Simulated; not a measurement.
# Quasiparticle gap of CBrF3 (P2_1/c), part 2 of 3

Aim: the quasiparticle gap of CBrF3 (P2_1/c), starting from PBE.

PBE, then G0W0 on it, plane waves, PAW. Known limits of the many-body steps: finite bands, screening cutoff and k mesh; no spin-orbit coupling in G0W0; screening cutoff under 40 eV in some runs.

So far: Set-up; Relaxing the structure.

## 3. Bands along the symmetry lines

Level of this step: DFT, PBE, plane waves, PAW; PAW set soft_1.

Levels along a band path and on the mesh show where this functional puts the band edges.

The input, input.yaml:

```yaml
crystal:
  lattice:
    - [7.9616, 0.0, 0.0]
    - [0.0, 5.8533, 0.0]
    - [-3.0148630402, 0.0, 7.5675568613]
  atoms:
    - { symbol: C, position: [0.8019228836, 0.1087765861, 0.6875466131] }
    - { symbol: C, position: [0.1980771164, 0.6087765861, 0.8124533869] }
    - { symbol: C, position: [0.1980771164, 0.8912234139, 0.3124533869] }
    - { symbol: C, position: [0.8019228836, 0.3912234139, 0.1875466131] }
    - { symbol: Br, position: [0.6476672577, 0.8868198133, 0.741661624] }
    - { symbol: Br, position: [0.3523327423, 0.3868198133, 0.758338376] }
    - { symbol: Br, position: [0.3523327423, 0.1131801867, 0.258338376] }
    - { symbol: Br, position: [0.6476672577, 0.6131801867, 0.241661624] }
    - { symbol: F, position: [0.9620068759, 0.121725103, 0.8217929354] }
    - { symbol: F, position: [0.0379931241, 0.621725103, 0.6782070646] }
    - { symbol: F, position: [0.0379931241, 0.878274897, 0.1782070646] }
    - { symbol: F, position: [0.9620068759, 0.378274897, 0.3217929354] }
    - { symbol: F, position: [0.7241975736, 0.3156138772, 0.6613413935] }
    - { symbol: F, position: [0.2758024264, 0.8156138772, 0.8386586065] }
    - { symbol: F, position: [0.2758024264, 0.6843861228, 0.3386586065] }
    - { symbol: F, position: [0.7241975736, 0.1843861228, 0.1613413935] }
    - { symbol: F, position: [0.8298667462, 0.0478050269, 0.5413839642] }
    - { symbol: F, position: [0.1701332538, 0.5478050269, 0.9586160358] }
    - { symbol: F, position: [0.1701332538, 0.9521949731, 0.4586160358] }
    - { symbol: F, position: [0.8298667462, 0.4521949731, 0.0413839642] }
kpoints:
  mp_grid: { grid: [4, 4, 4] }
  band_path:
    path:
      - [0.0, 0.0, 0.0]
      - [0.0, 0.5, 0.0]
      - [0.0, 0.5, 0.5]
      - [0.0, 0.0, 0.5]
      - [0.0, 0.0, 0.0]
      - [-0.5, 0.0, 0.5]
      - [-0.5, 0.5, 0.5]
      - [0.0, 0.5, 0.0]
      - [-0.5, 0.5, 0.0]
      - [-0.5, 0.0, 0.0]
      - [0.0, 0.0, 0.0]
    npoints: 10
hamiltonian:
  xc: pbe
  pseudopotentials: { kind: paw, paw: { folder: soft_1 } }
scf:
  occupations: { method: fermi_dirac, width: 0.02 }
  n_extra_bands: 10
output:
  eigenvalues: true
  forces: true
  stress: true
  write_density: true
  write_potential: true
  elf: true
  volumetric_format: npy
```

Run with:

```
$ dft run input.yaml --threads 2 --pin off --max-ram 92160MiB --backend cuda --events-out ev --progress --plain --runs-dir out --devices 1 --max-vram 13GiB
```

Numbers of over 12 decimals in the logs are rounded to 6 here.

Log:

```text
[...]
GPUs: using 1 of 1 available (devices: 1).
[...]
GPU FFT provider: cuFFT
GPU libraries: cuBLAS 13.8.2, cuFFT 12.4.0, cuSOLVER 12.3.4
Crystal: 20 atoms, lattice volume = 352.661 Å³
Basis set: ecut = 420 eV, 6897 PW (Γ), exchange–correlation on 108×80×120 points (8 copies of the dense FFT grid, shifted against one another)
Bands: 74, of which v1, the nominal top of the filled ones, is band 64 counted from 1 (63 counted from 0)
Symmetry: 4 space group operations
[...]
k-points: 30 of 64
[...]
GPU buffer pool allocated for 129600 grid points (all kernels)
[...]
SCF iter   1: F=—  HF=-21834.561106 eV  |F-HF|=—  |Δ(HF+E_count)|=         —  Δρ=6.68e-2  dr2=1.39e1  ethr=3.10e-3  ⟨swp⟩=7.1  Hψ=9280  notcnv=0
[...]
SCF iter  10: F=-21830.083820 eV  HF=-21830.083820 eV  |F-HF|=4.28e-8  |Δ(HF+E_count)|=   7.70e-7  Δρ=3.29e-6  dr2=5.06e-8  ethr=7.81e-11  ⟨swp⟩=24.9  Hψ=26435  notcnv=0
SCF 1 converged in 10 iterations: F = -21830.083820 eV  dr2 = 5.06e-8
[...]
NSCF: frozen V_eff on 101 k-points
SCF converged after 10 iterations
Free energy (F): -21830.083820 eV
[...]
Internal energy: -21830.083820 eV  (E = F + TS)
E sigma→0 (E₀):  -21830.083820 eV
Fermi energy:    2.528712 eV
[...]
--- Forces (eV/Å), atoms counted from 1 ---
  atom   1  C      0.00248335    -0.00079418    -0.00026283
  atom   2  C     -0.00248335    -0.00079418     0.00026283
  atom   3  C     -0.00248335     0.00079418     0.00026283
  atom   4  C      0.00248335     0.00079418    -0.00026283
  atom   5  Br     0.00014639     0.00065367     0.00008460
  atom   6  Br    -0.00014639     0.00065367    -0.00008460
  atom   7  Br    -0.00014639    -0.00065367    -0.00008460
  atom   8  Br     0.00014639    -0.00065367     0.00008460
  atom   9  F     -0.00100572    -0.00036662     0.00051188
  atom  10  F      0.00100572    -0.00036662    -0.00051188
  atom  11  F      0.00100572     0.00036662    -0.00051188
  atom  12  F     -0.00100572     0.00036662     0.00051188
  atom  13  F     -0.00103067     0.00060249    -0.00000902
  atom  14  F      0.00103067     0.00060249     0.00000902
  atom  15  F      0.00103067    -0.00060249     0.00000902
  atom  16  F     -0.00103067    -0.00060249    -0.00000902
  atom  17  F     -0.00094298    -0.00059187    -0.00022231
  atom  18  F      0.00094298    -0.00059187     0.00022231
  atom  19  F      0.00094298     0.00059187     0.00022231
  atom  20  F     -0.00094298     0.00059187    -0.00022231
  max |Σ_I F_I| component: 4.34e-19 eV/Å
--- Stress (GPa, compression-positive) ---
        1.436531      -0.000000       0.033407
       -0.000000       1.391847       0.000000
        0.033406       0.000000       1.421384
  P = ⅓ Tr σ = 1.4166 GPa (14.166 kbar)
--- Band table (eV; the first three rows and the last of 30) ---
  k-point 0: bands = [... 60 lower, -0.1499, -0.0677, -0.0212, -0.0044, 4.9616, 5.2392, 5.4454, 5.5725, ... 6 higher]
  k-point 1: bands = [... 60 lower, -0.1134, -0.1029, -0.0718, 0.0205, 4.9895, 5.1835, 5.4964, 5.5749, ... 6 higher]
  k-point 2: bands = [... 60 lower, -0.1218, -0.1218, -0.0171, -0.0171, 5.0729, 5.0729, 5.5603, 5.5603, ... 6 higher]
  k-point 29: bands = [... 60 lower, -0.2237, -0.2237, -0.0637, -0.0637, 5.2536, 5.2536, 5.4068, 5.4068, ... 6 higher]
```

The job ended after 18 s (1 × NVIDIA H100 80GB HBM3 (shared by 6 runs) with 2 threads of AMD EPYC 7R13 (Zen 3), shared host; peak memory 1.3 GiB; 28 s of CPU time).

Numbers from this step:

* pressure: 1.417 GPa
* filled bands: 64
* gap: 4.897 eV
* valence top at: k = (-0.500, 0.350, 0.000)
* conduction bottom at: Γ
* least direct gap: 4.954 eV

Over mesh and path the gap is 4.897 eV, from k = (-0.500, 0.350, 0.000) to k = Γ. The least direct gap found is 4.954 eV, at k = (0.000, 0.000, 0.150). On the 4×4×4 mesh alone the same run gives 4.906 eV, so that mesh misses an edge of PBE: 4.906 − 4.897 = +0.009 eV.

The electronic bands at the labelled points (eV, zero at the top of the highest nominally filled band):

```csv
point,band 61,band 62,band 63,band 64,band 65,band 66,band 67,band 68
Γ,-0.21,-0.13,-0.09,-0.07,4.90,5.17,5.38,5.51
halfway,-0.36,-0.24,-0.07,-0.03,4.99,5.25,5.47,5.52
Z,-0.35,-0.35,-0.04,-0.04,5.26,5.26,5.44,5.44
halfway,-0.36,-0.36,-0.09,-0.09,5.26,5.26,5.42,5.42
D,-0.33,-0.33,-0.17,-0.17,5.26,5.26,5.40,5.40
halfway,-0.26,-0.26,-0.13,-0.13,5.08,5.08,5.51,5.51
B,-0.19,-0.19,-0.08,-0.08,5.01,5.01,5.50,5.50
halfway,-0.18,-0.17,-0.14,-0.04,4.93,5.12,5.43,5.51
Γ,-0.21,-0.13,-0.09,-0.07,4.90,5.17,5.38,5.51
halfway,-0.19,-0.14,-0.13,-0.05,4.97,5.16,5.49,5.51
A,-0.17,-0.17,-0.09,-0.09,5.10,5.10,5.54,5.54
halfway,-0.24,-0.24,-0.10,-0.10,5.10,5.10,5.48,5.48
E,-0.29,-0.29,-0.13,-0.13,5.19,5.19,5.34,5.34
halfway,-0.33,-0.33,-0.07,-0.07,5.22,5.22,5.40,5.40
Z,-0.35,-0.35,-0.04,-0.04,5.26,5.26,5.44,5.44
halfway,-0.34,-0.34,-0.03,-0.03,5.24,5.24,5.40,5.40
C2,-0.34,-0.34,-0.02,-0.02,5.21,5.21,5.37,5.37
halfway,-0.39,-0.23,-0.10,-0.01,5.01,5.25,5.44,5.50
Y2,-0.27,-0.15,-0.11,-0.09,4.98,5.24,5.50,5.52
halfway,-0.24,-0.12,-0.12,-0.08,4.94,5.21,5.45,5.51
Γ,-0.21,-0.13,-0.09,-0.07,4.90,5.17,5.38,5.51
```

ELF in the ac plane at fractional y = 0.109, with atoms of C and Br and F within 0.2 Å of it. It is the smooth field of the valence electrons, not physical close to the nuclei.

Values, 12 rows by 16 columns, each cell a mean:
```
0.52 0.26 0.02 0.00 0.01 0.01 0.02 0.02 0.01 0.01 0.03 0.05 0.03 0.01 0.19 0.50
0.79 0.58 0.07 0.00 0.03 0.09 0.14 0.06 0.03 0.20 0.41 0.33 0.11 0.12 0.64 0.75
0.76 0.38 0.02 0.03 0.14 0.26 0.18 0.04 0.18 0.53 0.50 0.37 0.41 0.46 0.71 0.66
0.15 0.03 0.01 0.07 0.17 0.18 0.06 0.05 0.35 0.43 0.30 0.52 0.35 0.27 0.45 0.26
0.05 0.00 0.01 0.02 0.02 0.02 0.01 0.05 0.17 0.13 0.14 0.34 0.49 0.68 0.60 0.36
0.02 0.07 0.29 0.37 0.17 0.02 0.03 0.05 0.03 0.02 0.04 0.29 0.73 0.77 0.78 0.42
0.03 0.30 0.60 0.45 0.10 0.20 0.54 0.63 0.42 0.08 0.04 0.41 0.69 0.60 0.30 0.04
0.02 0.12 0.17 0.13 0.41 0.73 0.86 0.92 0.80 0.26 0.01 0.04 0.06 0.03 0.01 0.01
0.01 0.02 0.11 0.48 0.67 0.22 0.36 0.87 0.69 0.14 0.10 0.37 0.51 0.33 0.04 0.01
0.06 0.03 0.19 0.69 0.79 0.57 0.77 0.79 0.26 0.08 0.57 0.79 0.83 0.62 0.06 0.01
0.05 0.02 0.22 0.73 0.89 0.87 0.72 0.32 0.02 0.27 0.71 0.80 0.74 0.34 0.01 0.02
0.02 0.01 0.06 0.30 0.43 0.31 0.11 0.01 0.01 0.14 0.36 0.37 0.18 0.03 0.00 0.01
```
Columns run along a (8.0 Å), rows up along c (8.1 Å). Atoms in or near the plane, at fractional coordinates: C at (0.80, 0.69), Br at (0.35, 0.26), F at (0.96, 0.82).

Valence density in the ac plane at fractional y = 0.109, with atoms of C and Br and F within 0.2 Å of it. It is the smooth field of the valence electrons, not physical close to the nuclei.

Ten steps, logarithmic in the rise over the least value, from '_' (0 e/Å³) to '@' (12 e/Å³), each cell a mean:
```
....______________________________________..
==--..________________________________..::==
##==..______________________________..--**%%
%%==..____________________..........::++%%@@
**--____________________......::::--==**%%@@
--..____________________....::::==++++****++
..______________________....::--++++++++--::
________________________....::--++++++==--..
__________________________....::==++****==..
________..__________________..::==##%%##==..
______..::..__________________..==##%%**--__
____..::::..______....________..--++++--..__
____..::::......::::::..________..::..______
____........::--====--::..__________________
______....::====++++==::..__________________
______..::--==--::====::..____....::..______
______..::====::--==--..____..--====::..____
______..::==++======::..__..--**##++--..____
______..::--====--::..____..==####++::______
________..::::::....______..==++++--..______
__________......__________..::::::..________
____________________________________________
```
Columns run along a (8.0 Å), rows up along c (8.1 Å). Atoms in or near the plane, at fractional coordinates: C at (0.80, 0.69), Br at (0.35, 0.26), F at (0.96, 0.82).

## 4. G0W0 on the 2×2×2 mesh

G0W0 replaces the xc potential by a self-energy built once from the orbitals of the start. Levels are corrected in the window of bands that the input names, at points of the mesh.

This step: G0W0 on PBE, plane waves, PAW; PAW set soft_1.

input.yaml: that of step 3 with these lines changed.

```diff
@@ -27,17 +27,3 @@
 kpoints:
-  mp_grid: { grid: [4, 4, 4] }
-  band_path:
-    path:
-      - [0.0, 0.0, 0.0]
-      - [0.0, 0.5, 0.0]
-      - [0.0, 0.5, 0.5]
-      - [0.0, 0.0, 0.5]
-      - [0.0, 0.0, 0.0]
-      - [-0.5, 0.0, 0.5]
-      - [-0.5, 0.5, 0.5]
-      - [0.0, 0.5, 0.0]
-      - [-0.5, 0.5, 0.0]
-      - [-0.5, 0.0, 0.0]
-      - [0.0, 0.0, 0.0]
-    npoints: 10
+  mp_grid: { grid: [2, 2, 2] }
 hamiltonian:
@@ -46,11 +32,8 @@
 scf:
-  occupations: { method: fermi_dirac, width: 0.02 }
-  n_extra_bands: 10
-output:
-  eigenvalues: true
-  forces: true
-  stress: true
-  write_density: true
-  write_potential: true
-  elf: true
-  volumetric_format: npy
+  occupations: { method: fixed }
+gw:
+  n_empty_bands: 1052
+  ecut_chi: 120.0
+  qp_bands: [v4, c4]
+  qp_kpoints: band_edges
+  screening: { model: contour_deformation }
```

Log:

```text
GPUs: using 1 of 1 available (devices: 1).
[...]
GPU FFT provider: cuFFT
GPU libraries: cuBLAS 13.8.2, cuFFT 12.4.0, cuSOLVER 12.3.4
Crystal: 20 atoms, lattice volume = 352.661 Å³
Basis set: ecut = 420 eV, 6897 PW (Γ)
Bands: 84, of which v1, the nominal top of the filled ones, is band 64 counted from 1 (63 counted from 0)
Symmetry: 4 space group operations
[...]
k-points: 8
[...]
GPU buffer pool allocated for 129600 grid points (all kernels)
[...]
SCF iter   1: F=—  HF=-21834.562592 eV  |F-HF|=—  |Δ(HF+E_count)|=         —  Δρ=6.67e-2  dr2=1.39e1  ethr=3.10e-3  ⟨swp⟩=5.0  Hψ=2449  notcnv=0  defer=135
[...]
SCF iter  10: F=-21830.083603 eV  HF=-21830.083603 eV  |F-HF|=1.51e-8  |Δ(HF+E_count)|=   2.35e-7  Δρ=1.58e-6  dr2=1.13e-8  ethr=7.81e-11  ⟨swp⟩=13.2  Hψ=2983  notcnv=0
SCF 1 converged in 10 iterations: F = -21830.083603 eV  dr2 = 1.13e-8
[...]
the band table was solved once the SCF had ended and its energy, with any forces and stress, was formed, with the checks that follow a solve (2711 applications of the Hamiltonian). They found nothing against the state; the energy, forces and stress were not computed again (output.eigenvalues in the input reference)
[...]
G₀W₀ screening: q 1/8
[... further progress lines ...]
[...]
SCF converged after 10 iterations
Free energy (F): -21830.083603 eV
[...]
Internal energy: -21830.083603 eV  (E = F + TS)
E sigma→0 (E₀):  -21830.083603 eV
Fermi energy:    0.045670 eV
[...]
--- Band table (eV; the first three rows and the last of 8) ---
  k-point 0: bands = [... 60 lower, -0.1494, -0.0673, -0.0209, -0.0039, 4.9618, 5.2394, 5.4456, 5.5727, ... 16 higher]
  k-point 1: bands = [... 60 lower, -0.1213, -0.1213, -0.0167, -0.0167, 5.0731, 5.0731, 5.5605, 5.5605, ... 16 higher]
  k-point 2: bands = [... 60 lower, -0.2823, -0.2823, 0.0290, 0.0290, 5.3272, 5.3272, 5.5062, 5.5062, ... 16 higher]
  k-point 7: bands = [... 60 lower, -0.2233, -0.2233, -0.0634, -0.0634, 5.2538, 5.2538, 5.4070, 5.4070, ... 16 higher]
--- G₀W₀: contour deformation, 6 samples at zero and on the imaginary axis and 0 off it, 8 q-points, 1052 empty bands' worth ---
  eigenvalues of the whole cell's RPA ε∞ on this k-mesh (on a slab, of 1 + 4πα/V) = 1.9447, 2.1251, 2.1579; static W/v taken at q = 0 is 0.479663
  gw.qp_kpoints: band_edges: 8 of 8 stored k-points solved, in 1 pass; an edge of the gap read off the rows below is read off those points alone
    ik  band        ε_KS         Σx   Σc(E_QP)       V_xc       Z   E_QP_lin       E_QP  E_QP is
     0    61     -0.1494   -20.7593     2.1855   -16.3667  0.8247    -2.4102    -2.3565  root
     0    62     -0.0673   -20.5510     2.0861   -16.2772  0.8250    -2.3074    -2.2549  root
     0    63     -0.0209   -20.4329     2.0490   -16.1985  0.8258    -2.2579    -2.2062  root
     0    64     -0.0039   -20.7404     2.0950   -16.4640  0.8252    -2.2366    -2.1853  root
     0    65      4.9618   -10.1963    -3.4030   -15.5359  0.8360     6.9276     6.8984  root
     0    66      5.2394   -10.7965    -3.4936   -16.3153  0.8324     7.2991     7.2645  root
     0    67      5.4456   -10.7602    -3.5188   -16.2163  0.8374     7.4150     7.3827  root
     0    68      5.5727   -11.3782    -3.6231   -17.0967  0.8291     7.7099     7.6682  root
     1    61     -0.1213   -20.8175     2.1682   -16.4648  0.8243    -2.3586    -2.3059  root
     1    62     -0.1213   -20.8175     2.1682   -16.4648  0.8243    -2.3586    -2.3059  root
     1    63     -0.0167   -20.5373     2.0678   -16.2783  0.8256    -2.2597    -2.2079  root
     1    64     -0.0167   -20.5373     2.0678   -16.2783  0.8256    -2.2597    -2.2079  root
     1    65      5.0731   -10.3848    -3.4301   -15.7786  0.8349     7.0676     7.0367  root
     1    66      5.0731   -10.3848    -3.4301   -15.7786  0.8349     7.0676     7.0367  root
     1    67      5.5605   -11.3853    -3.6066   -17.0653  0.8304     7.6740     7.6339  root
     1    68      5.5605   -11.3853    -3.6066   -17.0653  0.8304     7.6740     7.6339  root
     2    61     -0.2823   -20.6485     2.2060   -16.2393  0.8232    -2.5416    -2.4855  root
     2    62     -0.2823   -20.6485     2.2060   -16.2393  0.8232    -2.5416    -2.4855  root
     2    63      0.0290   -20.4948     2.0324   -16.2767  0.8260    -2.2078    -2.1566  root
     2    64      0.0290   -20.4948     2.0324   -16.2767  0.8260    -2.2078    -2.1566  root
     2    65      5.3272   -10.9586    -3.5020   -16.4895  0.8317     7.3918     7.3561  root
     2    66      5.3272   -10.9586    -3.5020   -16.4895  0.8317     7.3918     7.3561  root
     2    67      5.5062   -11.3256    -3.5817   -16.9987  0.8291     7.6378     7.5976  root
     2    68      5.5062   -11.3256    -3.5817   -16.9987  0.8291     7.6378     7.5976  root
     3    61     -0.2675   -20.3311     2.1374   -15.9785  0.8239    -2.5391    -2.4827  root
     3    62     -0.2675   -20.3311     2.1374   -15.9785  0.8239    -2.5391    -2.4827  root
     3    63     -0.1024   -20.3904     2.0849   -16.1050  0.8255    -2.3561    -2.3029  root
     3    64     -0.1024   -20.3904     2.0849   -16.1050  0.8255    -2.3561    -2.3029  root
     3    65      5.3195   -10.9028    -3.4998   -16.4217  0.8323     7.3737     7.3386  root
     3    66      5.3195   -10.9028    -3.4998   -16.4217  0.8323     7.3737     7.3386  root
     3    67      5.4614   -11.1683    -3.5594   -16.7968  0.8300     7.5693     7.5306  root
     3    68      5.4614   -11.1683    -3.5594   -16.7968  0.8300     7.5693     7.5306  root
     4    61     -0.2060   -20.6251     2.1899   -16.2168  0.8246    -2.4794    -2.4244  root
     4    62     -0.0861   -20.2921     2.0500   -16.0445  0.8258    -2.3366    -2.2837  root
     4    63     -0.0457   -20.7494     2.1245   -16.4454  0.8248    -2.2770    -2.2252  root
     4    64     -0.0250   -20.7061     2.1004   -16.4215  0.8251    -2.2609    -2.2092  root
     4    65      5.0442   -10.5471    -3.3969   -15.9103  0.8344     7.0411     7.0103  root
     4    66      5.3062   -11.0759    -3.5079   -16.6388  0.8310     7.3975     7.3612  root
     4    67      5.5676   -11.3367    -3.6351   -17.0717  0.8286     7.7096     7.6675  root
     4    68      5.5798   -11.5411    -3.5882   -17.2074  0.8299     7.6984     7.6578  root
[...]
6    65      5.2755   -10.7513    -3.4939   -16.2502  0.8330     7.3146     7.2803  root
     6    66      5.2755   -10.7513    -3.4939   -16.2502  0.8330     7.3146     7.2803  root
     6    67      5.4299   -10.9514    -3.5678   -16.5721  0.8313     7.5203     7.4828  root
     6    68      5.4299   -10.9514    -3.5678   -16.5721  0.8313     7.5203     7.4828  root
     7    61     -0.2233   -20.5031     2.1502   -16.1470  0.8240    -2.4844    -2.4292  root
     7    62     -0.2233   -20.5031     2.1502   -16.1470  0.8240    -2.4844    -2.4292  root
     7    63     -0.0634   -20.4248     2.0728   -16.1560  0.8256    -2.3120    -2.2594  root
     7    64     -0.0634   -20.4248     2.0728   -16.1560  0.8256    -2.3120    -2.2594  root
     7    65      5.2538   -10.4724    -3.4923   -15.9416  0.8346     7.2635     7.2307  root
     7    66      5.2538   -10.4724    -3.4923   -15.9416  0.8346     7.2635     7.2307  root
     7    67      5.4070   -11.0222    -3.5507   -16.6250  0.8311     7.4965     7.4591  root
     7    68      5.4070   -11.0222    -3.5507   -16.6250  0.8311     7.4965     7.4591  root
```

Wall time 82 s (1 × NVIDIA H100 80GB HBM3 (shared by 6 runs) with 2 threads); peak memory 3.2 GiB; 2.4 min of CPU time.

Numbers from this step:

```
bands summed                                    : 1116
RPA ε∞ on this mesh (eigenvalues)               : 1.945, 2.125, 2.158
plane waves in the screening matrix             : 1037
q-points in the mesh                            : 8
G0W0 gap over the corrected points              : 9.031 eV
k of the valence top                            : -0.5, -0.5, 0
k of the conduction bottom                      : 0, 0, 0
starting gap on the mesh                        : 4.916 eV
Z at the valence top                            : 0.8258
Z at the conduction bottom                      : 0.8360
least direct G0W0 gap over the corrected points : 9.084 eV
```

Over all 8 irreducible mesh points the G0W0 gap is 9.031 eV, from k = (-0.500, -0.500, 0.000) to k = Γ. The PBE gap of this run on the mesh is 4.916 eV. The two states that bound the G0W0 gap lie that far apart at the start, so the correction of the gap is 9.031 − 4.916 = +4.115 eV. The start of this run differs from the step before in mesh (4×4×4 and 2×2×2).

Labels follow the order of the start: v1 is the top filled band, c1 the lowest empty one; levels that stay degenerate share a row, the window can cut a multiplet, doubted levels are not marked in this list, bands outside the window were not corrected, and the list may be a part of the corrected levels. The levels before and after the correction (eV, zero at the valence-band top of each column):

```csv
,conduction bottom,valence top
Kohn-Sham,4.92,0.00
G0W0,9.03,0.00
```

```csv
,level,occupation,energy (eV)
Kohn-Sham,Γ v3,2,-0.113
Kohn-Sham,Γ v2,2,-0.067
Kohn-Sham,Γ v1,2,-0.050
Kohn-Sham,Γ c1,0,4.916
Kohn-Sham,Γ c2,0,5.194
Kohn-Sham,Γ c3,0,5.400
Kohn-Sham,(-0.5 -0.5 0) v3,2,-0.319
Kohn-Sham,(-0.5 -0.5 0) v2-v1,2,0.000
Kohn-Sham,(-0.5 -0.5 0) c1-c2,0,5.230
Kohn-Sham,(-0.5 -0.5 0) c3,0,5.384
G0W0,Γ v3,2,-0.122
G0W0,Γ v2,2,-0.073
G0W0,Γ v1,2,-0.053
G0W0,Γ c1,0,9.031
G0W0,Γ c2,0,9.397
G0W0,Γ c3,0,9.515
G0W0,(-0.5 -0.5 0) v3,2,-0.334
G0W0,(-0.5 -0.5 0) v2-v1,2,0.000
G0W0,(-0.5 -0.5 0) c1-c2,0,9.413
G0W0,(-0.5 -0.5 0) c3,0,9.616
```

The parts of the quasiparticle energy for the two states that bound the G0W0 gap, in eV on the run's own scale (QP = start + Σx + Σc − Vxc, with Σc at the quasiparticle energy):

```csv
edge,k,band,start,Σx,Σc,Vxc,Z,QP
valence top,"(-0.500, -0.500, 0.000)",63,0.046,−20.649,2.057,−16.413,0.826,−2.133
conduction bottom,Γ,65,4.962,−10.196,−3.403,−15.536,0.836,6.898
```

(Continued in part 3 of 3.)

[Paths, hosts, dates, memory and timing lines, banners, echoed tables and standing remarks are left out of the program output.]

[Logs are printed without paths, hosts, clocks, repeated set-up lines and the standing remarks that a program may print on its own settings, such as how far it seeks lower states.]

[Runs of the session that timed out or met a known fault of the program may be left out.]

[Cells called generated may have been cut or substituted from an entry of the Crystallography Open Database or the Materials Project.]

[Hosts, paths, dates, database ids (printed as entryN), source tags and the programs' standing remarks are cut or masked in the printed files.]

[Where an RPA ε∞ is given, it is that of the G0W0 mesh and is not shown converged in it. Names of k-points follow the symmetry that the program found, which can be lower than the space group named. Band edges on a path are those of the sampled points; other points can move an edge, and change direct to indirect where valleys lie close.]

[Hybrid gaps are those of their k-mesh and are not shown converged in it.]
